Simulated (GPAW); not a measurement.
Consider SrMn2P2 (P-3m1).

```cif
data_structure
_symmetry_space_group_name_H-M 'P 1'
_symmetry_Int_Tables_number 1
_cell_length_a 3.8517
_cell_length_b 3.8517
_cell_length_c 7.1257
_cell_angle_alpha 90.000
_cell_angle_beta 90.000
_cell_angle_gamma 120.000
_cell_volume 91.55
loop_
_atom_site_label
_atom_site_type_symbol
_atom_site_fract_x
_atom_site_fract_y
_atom_site_fract_z
_atom_site_occupancy
Sr1 Sr 0.00000 0.00000 0.00000 1
Mn2 Mn 0.33333 0.66667 0.61223 1
Mn3 Mn 0.66667 0.33333 0.38777 1
P4 P 0.33333 0.66667 0.29406 1
P5 P 0.66667 0.33333 0.70594 1
```

Absorber: atom 4, with 1 Mn at 2.27 Å and 3 Mn at 2.32 Å (4-fold, site symmetry 3m). Method: GPAW, LDA, excited-electron core hole (neutral cell), 15-atom cell with 6.7 Å between holes, 4×4×3 k points, dipole transitions, Gaussian full width 0.9 eV up to 4 eV, rising linearly to 3.5 eV at 25 eV.

Q: What does the P K edge look like?

Main maxima up to 24 eV above the zero (height): 1.3 eV (1.16), 2.6 eV (1.06), 5.8 eV (1.41), 7.7 eV (1.45) and 18.0 eV (0.94). A K edge sees empty p states on the absorber. The total-energy difference is 2130.50 eV. The functional leaves an error in such absolute values: in the free atom LDA prices this hole 8.5 eV below PBE (computed apart), and PBE is itself good to a few eV.

The P K spectrum (energy from the lowest empty level; intensity scaled to a mean of 1 over the first 20 eV; polarised curves are means over the symmetry-equivalent atoms):

```
E (eV)  isotropic  ε ⊥ c  ε ∥ c
  -2.0       0.00   0.00   0.00
  -1.4       0.00   0.00   0.00
  -0.8       0.01   0.01   0.01
  -0.2       0.21   0.19   0.26
   0.4       0.74   0.69   0.86
   1.0       1.09   1.20   0.88
   1.6       1.07   1.24   0.73
   2.2       0.98   1.12   0.70
   2.8       1.04   0.90   1.30
   3.4       0.96   0.70   1.46
   4.0       0.87   0.81   0.99
   4.6       0.86   0.93   0.73
   5.2       1.24   1.39   0.95
   5.8       1.41   1.54   1.15
   6.4       1.29   1.36   1.15
   7.0       1.32   1.34   1.29
   7.6       1.44   1.37   1.60
   8.2       1.39   1.21   1.75
   8.8       1.26   1.11   1.56
   9.4       1.17   1.15   1.21
  10.0       1.15   1.22   1.00
  10.6       1.09   1.17   0.94
  11.2       0.99   1.02   0.93
  11.8       0.89   0.88   0.91
  12.4       0.78   0.76   0.82
  13.0       0.70   0.69   0.73
  13.6       0.70   0.70   0.69
  14.2       0.73   0.76   0.68
  14.8       0.77   0.82   0.67
  15.4       0.81   0.88   0.67
  16.0       0.85   0.92   0.71
  16.6       0.89   0.94   0.78
  17.2       0.92   0.94   0.88
  17.8       0.94   0.93   0.97
  18.4       0.94   0.89   1.04
  19.0       0.91   0.84   1.05
  19.6       0.87   0.79   1.03
  20.2       0.83   0.76   0.98
  20.8       0.80   0.74   0.93
  21.4       0.78   0.73   0.87
  22.0       0.75   0.72   0.81
  22.6       0.72   0.71   0.76
  23.2       0.70   0.69   0.72
  23.8       0.68   0.67   0.69
  24.4       0.66   0.65   0.67
  25.0       0.65   0.64   0.66
  25.6       0.65   0.64   0.66
  26.2       0.66   0.66   0.66
  26.8       0.68   0.70   0.66
  27.4       0.71   0.75   0.64
  28.0       0.75   0.80   0.63
  28.6       0.79   0.87   0.63
  29.2       0.83   0.93   0.65
  29.8       0.88   0.98   0.68
  30.4       0.93   1.03   0.73
  31.0       0.97   1.06   0.79
  31.6       0.99   1.06   0.85
```

The hole lies in one spin channel, while the script sums the empty states of both and takes the lower zero; where the two channels are split, this blurs and shifts the curve. The spins start ferromagnetically in a simple order, which needn't be the measured one; gap and edge can depend on it. The mesh is coarse (0.29 Å⁻¹ between points), so small maxima may be mesh ripples. The structure is a computed Materials Project entry and may be a hypothetical form.

Run times and hardware (GPAW, LDA, spin-polarised, SrMn2P2, cutoff 430 eV), all on 4 MPI ranks of Arm Neoverse V2, shared host:

| run | atoms | k-mesh | spectrum's k-mesh | empty bands | core hole | wall time |
| --- | --- | --- | --- | --- | --- | --- |
| SCF | 5 | 7×7×4 | – | – | – | 49 s |
| core-level spectrum | 15 | 3×3×3 | 4×4×3 | 196 | XCH | 9.2 min |

[Banner, clock and machine lines of the logs are left out without a mark of their own.]

[Logs are printed without paths, hosts, clocks, repeated set-up lines and the standing remarks that a program may print on its own settings, such as how far it seeks lower states.]

[Hosts, paths, dates, database ids (printed as entryN), source tags and the programs' standing remarks are cut or masked in the printed files.]

[Lists of maxima count a maximum above −3 eV only where it reaches 4 % of the highest in the window and stands out from its surroundings by 2 % of it (1.5 % where it reaches 55 %); shoulders and weaker maxima are passed over, and of the rest the first, up to two pre-edge ones and the few strongest are named.]
